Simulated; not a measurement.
# Simulated XPS, UPS and emission spectra of CsSnBr3, part 2 of 3

Aim: the valence spectrum of CsSnBr3 from He I to hard X-rays, and which orbitals make each feature.

DFT, PBE, plane-wave PAW, default files, scalar-relativistic (the session's first sound run).

So far. Step 2 (Self-consistent run, DOS and bands): At this level the gap is 0.50 eV on the path.

## (3) With spin–orbit coupling

This step: DFT, PBE, plane-wave PAW, default files, with spin-orbit coupling.

Spin–orbit coupling splits and shifts levels of heavy atoms, so the bands are solved again with spinors.

File input.yaml:

```yaml
crystal:
  lattice:
    - [5.83900561, 0.0, 0.0]
    - [0.0, 5.83900561, 0.0]
    - [0.0, 0.0, 5.83900561]
  atoms:
    - { symbol: Cs, position: [0.0, 0.0, 0.0] }
    - { symbol: Sn, position: [0.5, 0.5, 0.5] }
    - { symbol: Br, position: [0.0, 0.5, 0.5] }
    - { symbol: Br, position: [0.5, 0.5, 0.0] }
    - { symbol: Br, position: [0.5, 0.0, 0.5] }
kpoints:
  mp_grid: { grid: [4, 4, 4] }
  band_path:
    path:
      - [[0.0, 0.0, 0.0], [0.0, 0.5, 0.0], [0.5, 0.5, 0.0], [0.0, 0.0, 0.0], [0.5, 0.5, 0.5], [0.0, 0.5, 0.0]]
      - [[0.5, 0.5, 0.5], [0.5, 0.5, 0.0]]
    npoints: 15
scf:
  occupations: { method: fermi_dirac, width: 0.02 }
  n_extra_bands: 28
hamiltonian:
  xc: pbe
  pseudopotentials: { kind: paw_fr }
output:
  forces: true
  stress: true
  dos:
    projected: true
    de: 0.05
    e_range: [-36, 12]
    nscf_kmesh: { grid: [8, 8, 8] }
    method: { smearing: { sigma: 0.08, scheme: gaussian } }
  fatbands: true
magnetization:
  noncollinear: true
  spin_orbit: true
```

Command:

```
$ dft run input.yaml --threads 2 --pin off --max-ram 4096MiB --backend cpu --events-out ev --progress --plain --runs-dir out
```

Numbers of over 12 decimals in the logs are rounded to 6 here.

The log of the run:

```text
[...]
non-collinear run that drives no moment, with spin-orbit: no starting moment large enough to seed its density (crystal.atoms[].spin), no starting occupations that ask for one, no magnetisation constraint and no magnetic field, so the semilocal B_xc is pinned to zero
Crystal: 5 atoms, lattice volume = 199.075 Å³
Basis set: ecut = 420 eV, 3887 PW (Γ), exchange–correlation on 80×80×80 points (8 copies of the dense FFT grid, shifted against one another)
Bands: 72, of which v1, the nominal top of the filled ones, is band 44 counted from 1 (43 counted from 0)
Symmetry: 48 space group operations + 48 with time reversal
[...]
k-points: 10 of 64
Projection manifold: j_resolved (fully-relativistic pseudo-atomic orbitals)
[...]
SCF iter   1: F=—  HF=-20059.034508 eV  |F-HF|=—  |Δ(HF+E_count)|=         —  Δρ=2.05e-2  dr2=1.87e0  dr2_m=0.00e0 (ungated)  ethr=3.10e-3  |M|=0.00e0 ∫|m|=0.00e0 μB  |m|>n=0.0e0 m-floor=0.0e0 τ_xc=0.0e0  β_m=0.30  ⟨swp⟩=8.9  Hψ=2070  notcnv=0  defer=86
[...]
spin=Noncollinear: Resta preconditioning applied to the charge; magnetization (m_x, m_y, m_z) channels mix plain (no charge-response kernel on spin).
SCF iter   2: F=—  HF=-20058.574052 eV  |F-HF|=—  |Δ(HF+E_count)|=   4.60e-1  Δρ=1.34e-2  dr2=9.26e-1  dr2_m=0.00e0 (ungated)  ethr=3.10e-3  |M|=0.00e0 ∫|m|=0.00e0 μB  |m|>n=0.0e0 m-floor=0.0e0 τ_xc=0.0e0  β_m=0.61  ⟨swp⟩=2.2  Hψ=454  notcnv=0  defer=218
[...]
spin=Noncollinear: Kerker preconditioning applied to the charge; magnetization (m_x, m_y, m_z) channels mix plain (no charge-response kernel on spin).
SCF iter   3: F=—  HF=-20058.161645 eV  |F-HF|=—  |Δ(HF+E_count)|=   4.12e-1  Δρ=3.63e-3  dr2=8.13e-2  dr2_m=0.00e0 (ungated)  ethr=2.10e-3  |M|=0.00e0 ∫|m|=0.00e0 μB  |m|>n=0.0e0 m-floor=0.0e0 τ_xc=0.0e0  β_m=0.81  ⟨swp⟩=3.3  Hψ=654  notcnv=0  defer=216
[...]
SCF iter  10: F=-20058.136570 eV  HF=-20058.136570 eV  |F-HF|=1.29e-8  |Δ(HF+E_count)|=   2.68e-7  Δρ=1.35e-6  dr2=5.82e-9  dr2_m=0.00e0 (ungated)  ethr=2.27e-10  |M|=0.00e0 ∫|m|=0.00e0 μB  |m|>n=0.0e0 m-floor=0.0e0 τ_xc=0.0e0  ⟨swp⟩=16.4  Hψ=2638  notcnv=0
SCF 1 converged in 10 iterations: F = -20058.136570 eV  dr2 = 5.82e-9
[...]
NSCF: frozen V_eff on 92 k-points
[...]
SCF converged after 10 iterations
Magnetization: |M| = 0.0000 μB,  M = (+0.0000, +0.0000, +0.0000) μB
Absolute magnetization: 0.0000 μB (∫|m|)
  site 0: m = (+0.0000, +0.0000, +0.0000) μB, |m| = 0.0000 μB  (R = 1.70 Å)
  site 1: m = (+0.0000, +0.0000, +0.0000) μB, |m| = 0.0000 μB  (R = 1.20 Å)
  site 2: m = (+0.0000, +0.0000, +0.0000) μB, |m| = 0.0000 μB  (R = 1.20 Å)
  site 3: m = (+0.0000, +0.0000, +0.0000) μB, |m| = 0.0000 μB  (R = 1.20 Å)
  site 4: m = (+0.0000, +0.0000, +0.0000) μB, |m| = 0.0000 μB  (R = 1.20 Å)
Free energy (F): -20058.136570 eV
[...]
Internal energy: -20058.136405 eV  (E = F + TS)
E sigma→0 (E₀):  -20058.136488 eV
Entropy (-TS):   -0.000166 eV (-0.033 meV/atom)
Fermi energy:    4.632019 eV
[...]
--- Stress (GPa, compression-positive) ---
        0.758707       0.000000       0.000000
       -0.000000       0.758707       0.000000
        0.000000       0.000000       0.758707
  P = ⅓ Tr σ = 0.7587 GPa (7.587 kbar)
--- Band table (eV; the first three rows and the last of 10) ---
  k-point 0: bands = [... 40 lower, 1.8364, 1.8364, 1.8364, 1.8364, 6.7853, 6.7853, 7.8245, 7.8245, ... 24 higher]
  k-point 1: bands = [... 40 lower, 1.7544, 1.7544, 1.8826, 1.8826, 7.3554, 7.3554, 7.7186, 7.7186, ... 24 higher]
  k-point 2: bands = [... 40 lower, 1.6833, 1.6833, 2.5801, 2.5801, 6.0025, 6.0025, 8.2141, 8.2141, ... 24 higher]
  k-point 9: bands = [... 40 lower, 2.1414, 2.1414, 4.5620, 4.5620, 4.7020, 4.7020, 5.1968, 5.1968, ... 24 higher]
```

Wall time 4.5 min (2 threads of Arm Neoverse V2, shared host); peak memory 1.5 GiB.

This step gave:

```yaml
free_energy: -20058.1366 eV
energy_at_zero_smearing: -20058.1365 eV
fermi_energy: 4.632 eV
gap_by_band_count: 0.1399 eV
pressure: 0.7587 GPa
dos_at_the_fermi_level: 0.027 states/eV/cell
```

Electronic bands along the path, in eV, zero at the Fermi level; v1 is the highest filled band, c1 the lowest empty one:

```tsv
point	v4	v3	v2	v1	c1	c2	c3	c4
Γ	-2.80	-2.80	-2.80	-2.80	2.15	2.15	3.19	3.19
0.47 of the way	-2.87	-2.87	-2.77	-2.77	2.67	2.67	3.23	3.23
X	-2.95	-2.95	-2.05	-2.05	1.37	1.37	3.58	3.58
0.53 of the way	-2.77	-2.77	-1.75	-1.75	1.11	1.11	2.55	2.55
M	-2.59	-2.59	-1.04	-1.04	0.73	0.73	1.12	1.12
0.47 of the way	-2.79	-2.79	-2.50	-2.50	2.48	2.48	2.81	2.81
Γ	-2.80	-2.80	-2.80	-2.80	2.15	2.15	3.19	3.19
0.47 of the way	-2.76	-2.76	-2.58	-2.58	2.53	2.53	2.84	2.84
R	-2.49	-2.49	-0.07	-0.07	0.07	0.07	0.56	0.56
0.47 of the way	-2.70	-2.70	-1.53	-1.53	0.84	0.84	2.13	2.13
X	-2.95	-2.95	-2.05	-2.05	1.37	1.37	3.58	3.58
jump to R	-2.49	-2.49	-0.07	-0.07	0.07	0.07	0.56	0.56
0.47 of the way	-2.56	-2.56	-0.84	-0.84	0.46	0.46	0.82	0.82
M	-2.59	-2.59	-1.04	-1.04	0.73	0.73	1.12	1.12
```

Of the projections kept (Cs s, Cs p, Sn s, Sn p, Br s, Br p, not projected), the largest for each band there; the rest of the weight can lie on other orbitals:

```tsv
point	v4	v3	v2	v1	c1	c2	c3	c4
Γ	Br p 0.99	Br p 0.99	Br p 0.99	Br p 0.99	Cs s 0.80	Cs s 0.80	not projected 1.00	not projected 1.00
X	Br p 0.99	Br p 0.99	Br p 0.74	Br p 0.74	Sn p 0.80	Sn p 0.80	Cs s 0.72	Cs s 0.72
M	Br p 0.99	Br p 0.99	Br p 0.65	Br p 0.65	Sn p 0.78	Sn p 0.78	Sn p 0.76	Sn p 0.76
Γ	Br p 0.99	Br p 0.99	Br p 0.99	Br p 0.99	Cs s 0.80	Cs s 0.80	not projected 1.00	not projected 1.00
R	Br p 1.00	Br p 1.00	Br p 0.61	Br p 0.61	Sn p 0.87	Sn p 0.87	Sn p 0.85	Sn p 0.85
X	Br p 0.99	Br p 0.99	Br p 0.74	Br p 0.74	Sn p 0.80	Sn p 0.80	Cs s 0.72	Cs s 0.72
```

Maxima picked by a test of local sharpness, so broad peaks and shoulders can be missing; peaks within 0.45 eV of a curve's cut are left out. Valence peaks, by row:

```tsv
photon energy (eV)	binding energy (eV)	height (% of the maximum within 13 eV)	main shell	its share (%)
21.2	3.2	100	Br 4p	99.66
40.8	22.85	188.9	Sn 4d	99.19
40.8	21.85	276.1	Sn 4d	99.27
40.8	15.35	26.92	Br 4s	89.78
40.8	10.25	45.97	Cs 5p	98.93
40.8	8.65	93.83	Cs 5p	94.88
40.8	3.2	100	Br 4p	98.87
150	22.25	77.42	Cs 5s	73.15
150	15.35	178.8	Br 4s	98.5
150	10.25	21.18	Cs 5p	96.39
150	8.6	49.32	Cs 5p	79.73
150	3.2	100	Br 4p	97.98
1487	22.85	230.7	Sn 4d	95.09
1487	21.9	336	Sn 4d	94.59
1487	15.35	115.9	Br 4s	96.75
1487	10.25	38.34	Cs 5p	98.13
1487	8.65	81.13	Cs 5p	90.76
1487	3.2	100	Br 4p	97.99
5415	22.05	139.7	Sn 4d	61.98
5415	15.35	170.8	Br 4s	97.59
5415	10.25	47.19	Cs 5p	98.52
5415	8.65	100	Cs 5p	91.01
5415	3.2	65.34	Br 4p	95.93
```

Spectra as before, but with a recipe of its own (widths, and in some runs the light), which changes peak heights and what is resolved: Gaussian 0.6 eV, Lorentzian 0.2 eV plus 0 times the binding energy, linear light, analyser at 30°, Fermi edge at 77 K; some photon energies differ too.

Side by side:

```tsv
quantity	this run	base run	difference
DOS at the Fermi level (states/eV/cell)	0.027	0	0.027
```

## (4) With LDA

This step: DFT, LDA, plane-wave PAW, default files, scalar-relativistic.

The run is repeated with LDA on the same cell, to see how much the levels hang on the functional.

input.yaml, as its differences from that of step 3:

```diff
@@ -20,6 +20,6 @@
   occupations: { method: fermi_dirac, width: 0.02 }
-  n_extra_bands: 28
+  n_extra_bands: 14
 hamiltonian:
-  xc: pbe
-  pseudopotentials: { kind: paw_fr }
+  xc: lda
+  pseudopotentials: { kind: paw }
 output:
@@ -32,6 +32,2 @@
     nscf_kmesh: { grid: [8, 8, 8] }
-    method: { smearing: { sigma: 0.08, scheme: gaussian } }
   fatbands: true
-magnetization:
-  noncollinear: true
-  spin_orbit: true
```

The log of the run:

```text
[...]
Crystal: 5 atoms, lattice volume = 199.075 Å³
Basis set: ecut = 420 eV, 3887 PW (Γ)
Bands: 36, of which v1, the nominal top of the filled ones, is band 22 counted from 1 (21 counted from 0)
Symmetry: 48 space group operations
[...]
k-points: 10 of 64
[...]
SCF iter   1: F=—  HF=-19471.779140 eV  |F-HF|=—  |Δ(HF+E_count)|=         —  Δρ=3.93e-3  dr2=1.98e-2  ethr=1.77e-3  ⟨swp⟩=7.2  Hψ=1984  notcnv=0  defer=19
[...]
SCF iter   6: F=-19471.771385 eV  HF=-19471.771385 eV  |F-HF|=2.11e-8  |Δ(HF+E_count)|=   3.15e-7  Δρ=4.53e-6  dr2=6.73e-8  ethr=2.27e-10  ⟨swp⟩=11.4  Hψ=2437  notcnv=0
SCF 1 converged in 6 iterations: F = -19471.771385 eV  dr2 = 6.73e-8
[...]
SCF converged after 6 iterations
Free energy (F): -19471.771385 eV
[...]
Internal energy: -19471.771384 eV  (E = F + TS)
E sigma→0 (E₀):  -19471.771384 eV
Entropy (-TS):   -0.000001 eV (-0.000 meV/atom)
Fermi energy:    4.332995 eV
[...]
--- Stress (GPa, compression-positive) ---
       -1.742913      -0.000000       0.000000
        0.000000      -1.742913       0.000000
        0.000000       0.000000      -1.742913
  P = ⅓ Tr σ = -1.7429 GPa (-17.429 kbar)
--- Band table (eV; the first three rows and the last of 10) ---
  k-point 0: bands = [... 18 lower, 1.2495, 1.3825, 1.3825, 1.3825, 6.1147, 7.2715, 7.2715, 7.9873, ... 10 higher]
  k-point 1: bands = [... 18 lower, 1.1735, 1.3137, 1.3137, 1.4576, 6.7164, 7.3002, 7.6646, 7.7421, ... 10 higher]
  k-point 2: bands = [... 18 lower, 1.1017, 1.2603, 1.2603, 2.1954, 5.5741, 7.6200, 8.2262, 8.3568, ... 10 higher]
  k-point 9: bands = [... 18 lower, 1.7615, 1.7615, 1.7615, 4.1293, 4.5587, 4.5587, 4.5587, 7.6530, ... 10 higher]
```

The job ended after 16 s (2 threads; peak memory 0.58 GiB).

This step gave:

| Item | Value |
| --- | --- |
| free energy | -19471.7714 eV |
| Fermi energy | 4.333 eV |
| gap by band count | 0.4294 eV |
| pressure | -1.743 GPa |
| share of occupied states in no projected shell | 0.0032 of the occupied states in the window |
| DOS at the Fermi level | 0 states/eV/cell |
| gap on the path | 0.4290 eV |

The electronic bands at the labelled points (eV, zero at the Fermi level; v1 is the highest filled band, c1 the lowest empty one):

```tsv
point	v4	v3	v2	v1	c1	c2	c3	c4
Γ	-3.08	-2.95	-2.95	-2.95	1.78	2.94	2.94	3.65
0.47 of the way	-3.15	-3.01	-3.01	-2.90	2.32	3.11	3.31	3.36
X	-3.23	-3.07	-3.07	-2.14	1.24	3.29	3.89	4.02
0.53 of the way	-3.22	-3.14	-2.79	-1.84	0.98	2.40	3.80	3.81
M	-3.35	-3.35	-2.58	-1.15	0.78	0.78	3.68	4.09
0.47 of the way	-3.15	-3.09	-2.82	-2.61	2.43	2.56	3.10	3.75
Γ	-3.08	-2.95	-2.95	-2.95	1.78	2.94	2.94	3.65
0.47 of the way	-2.88	-2.88	-2.87	-2.73	2.56	2.56	2.65	3.33
R	-2.57	-2.57	-2.57	-0.20	0.23	0.23	0.23	3.32
0.47 of the way	-2.91	-2.85	-2.73	-1.65	0.71	2.00	2.27	3.67
X	-3.23	-3.07	-3.07	-2.14	1.24	3.29	3.89	4.02
jump to R	-2.57	-2.57	-2.57	-0.20	0.23	0.23	0.23	3.32
0.47 of the way	-2.83	-2.83	-2.58	-0.95	0.48	0.48	1.99	3.71
M	-3.35	-3.35	-2.58	-1.15	0.78	0.78	3.68	4.09
```

Of the projections kept (Cs s, Cs p, Sn s, Sn p, Br s, Br p, not projected), the largest for each band there; the rest of the weight can lie on other orbitals:

```tsv
point	v4	v3	v2	v1	c1	c2	c3	c4
Γ	Br p 1.00	Br p 0.99	Br p 0.99	Br p 0.99	Cs s 0.80	not projected 1.00	not projected 1.00	not projected 1.00
X	Br p 0.99	Br p 0.99	Br p 0.99	Br p 0.75	Sn p 0.80	Cs s 0.73	not projected 1.00	not projected 0.99
M	Br p 0.98	Br p 0.98	Br p 1.00	Br p 0.66	Sn p 0.77	Sn p 0.77	Sn p 0.64	not projected 1.00
Γ	Br p 1.00	Br p 0.99	Br p 0.99	Br p 0.99	Cs s 0.80	not projected 1.00	not projected 1.00	not projected 1.00
R	Br p 1.00	Br p 1.00	Br p 1.00	Br p 0.62	Sn p 0.86	Sn p 0.86	Sn p 0.86	Cs s 0.83
X	Br p 0.99	Br p 0.99	Br p 0.99	Br p 0.75	Sn p 0.80	Cs s 0.73	not projected 1.00	not projected 0.99
```

Side by side:

```tsv
quantity	this run	base run	difference
gap on the path (eV)	0.42900	0.497	-0.0680
```

One result that differs is the gap on the path, 0.429 eV against 0.497 eV.

At this level the gap is 0.43 eV on the path.

## (5) A coarser DOS mesh

This step: DFT, PBE, plane-wave PAW, default files, scalar-relativistic.

A coarser mesh is cheaper; this run shows what it does to the DOS. The DOS is also smeared by Gaussians here, in place of tetrahedra.

input.yaml, the sections that differ from step 4:

```yaml
kpoints:
  mp_grid: { grid: [4, 4, 4] }
hamiltonian:
  xc: pbe
  pseudopotentials: { kind: paw }
output:
  forces: true
  stress: true
  dos:
    projected: true
    de: 0.05
    e_range: [-36, 12]
    nscf_kmesh: { grid: [2, 2, 2] }
    method: { smearing: { sigma: 0.1, scheme: gaussian } }
# crystal, scf: as in step 4
```

The log of the run:

```text
[...]
Crystal: 5 atoms, lattice volume = 199.075 Å³
Basis set: ecut = 420 eV, 3887 PW (Γ), exchange–correlation on 80×80×80 points (8 copies of the dense FFT grid, shifted against one another)
Bands: 36, of which v1, the nominal top of the filled ones, is band 22 counted from 1 (21 counted from 0)
Symmetry: 48 space group operations
[...]
k-points: 10 of 64
[...]
SCF iter   1: F=—  HF=-20050.677751 eV  |F-HF|=—  |Δ(HF+E_count)|=         —  Δρ=1.34e-3  dr2=8.39e-3  ethr=1.77e-3  ⟨swp⟩=7.4  Hψ=2006  notcnv=0  defer=18
[...]
SCF iter   6: F=-20050.675596 eV  HF=-20050.675596 eV  |F-HF|=4.31e-8  |Δ(HF+E_count)|=   7.88e-7  Δρ=4.11e-6  dr2=3.74e-8  ethr=2.27e-10  ⟨swp⟩=11.8  Hψ=2431  notcnv=0
SCF 1 converged in 6 iterations: F = -20050.675596 eV  dr2 = 3.74e-8
[...]
SCF converged after 6 iterations
Free energy (F): -20050.675596 eV
[...]
Internal energy: -20050.675596 eV  (E = F + TS)
E sigma→0 (E₀):  -20050.675596 eV
Entropy (-TS):   -0.000000 eV (-0.000 meV/atom)
Fermi energy:    4.779742 eV
[...]
--- Stress (GPa, compression-positive) ---
        0.767640       0.000000       0.000000
        0.000000       0.767640       0.000000
        0.000000       0.000000       0.767640
  P = ⅓ Tr σ = 0.7676 GPa (7.676 kbar)
--- Band table (eV; the first three rows and the last of 10) ---
  k-point 0: bands = [... 18 lower, 1.5416, 1.6728, 1.6728, 1.6728, 6.7870, 7.8275, 7.8275, 8.4760, ... 10 higher]
  k-point 1: bands = [... 18 lower, 1.4730, 1.6066, 1.6066, 1.7785, 7.3582, 7.7611, 8.2153, 8.2805, ... 10 higher]
  k-point 2: bands = [... 18 lower, 1.4077, 1.5559, 1.5559, 2.5529, 6.0225, 8.2214, 8.8556, 8.8695, ... 10 higher]
  k-point 9: bands = [... 18 lower, 2.0391, 2.0391, 2.0391, 4.5424, 5.0391, 5.0391, 5.0391, 8.2729, ... 10 higher]
```

It took 2.7 s on 2 threads; peak memory 0.45 GiB.

Numbers from this step:

| Property | Result |
| --- | --- |
| free energy | -20050.6756 eV |
| Fermi energy | 4.780 eV |
| gap by band count | 0.4967 eV |
| pressure | 0.7676 GPa |
| share of occupied states in no projected shell | 0.0029 of the occupied states in the window |
| DOS at the Fermi level | 0.0509 states/eV/cell |

The DOS has structure finer than the step of the table below, so its rows give means over 2 eV, whole bins alone (the curve runs from -24.3 to 6.53 eV). Peaks (eV: height): total -22.5: 57.2, -9.3: 29.3, -3.5: 25.1, 4.1: 21.7; Br 4p -5.4: 7.13, -4.0: 5.91, -3.5: 24.3, -2.8: 7.27; Cs 5p -9.3: 29.0; Sn 5p -5.4: 3.06, 0.8: 5.29, 1.2: 3.05, 4.1: 4.89; Sn 5s -8.4: 2.42, -7.6: 2.42, -6.5: 1.06, -1.2: 1.18.

* holds the states left over by the projection beside any projected weight of its own. Table of DOS by E, zero at the Fermi level; means over each step; 7 of 10 lines; values in states/eV/cell:

```tsv
E (eV)	total	Br 4p	Cs 5p	Sn 5p	Sn 5s	Br 4s	Cs 6p*
-22	6.00	0.00601	0	0.00125	4.3e-5	0.00389	0
-20	0	0	0	0	0	0	0
-18	0	0	0	0	0	0	0
-16	3.00	0.00350	0.00152	0.159	0.0465	2.74	0
-14	1.4e-4	0	0	0	0	1.4e-4	0
-12	0	0	0	0	0	0	0
-10	3.07	0.0507	2.97	0.00382	0.0457	0.00302	4.0e-4
-8	0.803	0.241	0.00363	0	0.517	0.0376	0.00307
-6	1.62	1.04	0	0.447	0.112	0.0118	0.00808
-4	5.82	5.58	0	0.0785	0	0.0193	0.0623
-2	1.56	1.32	0	5.9e-5	0.215	0.00385	0.0132
0	1.25	0.133	0	0.892	0.0511	0.111	0.0601
2	0.590	0.0342	0	0.309	0.00433	0.0442	0.0946
4	5.66	0.501	0	0.984	0.00186	0.0165	3.47
```

The two runs compared:

```tsv
quantity	this run	base run	difference
DOS at the Fermi level (states/eV/cell)	0.0509	0	0.0509
```

[end of part 2 of 3]

[Logs are printed without paths, hosts, clocks, repeated set-up lines and the standing remarks that a program may print on its own settings, such as how far it seeks lower states.]

[Hosts, paths, dates, database ids (printed as entryN), source tags and the programs' standing remarks are cut or masked in the printed files.]

[Maps of the electrostatic potential energy from the program leave out the sawtooth potential of an applied field or a dipole correction, so their vacuum need not be flat; work functions include it.]

[Peak lists hold at most the 14 tallest peaks of each spectrum; further lines can be left out.]
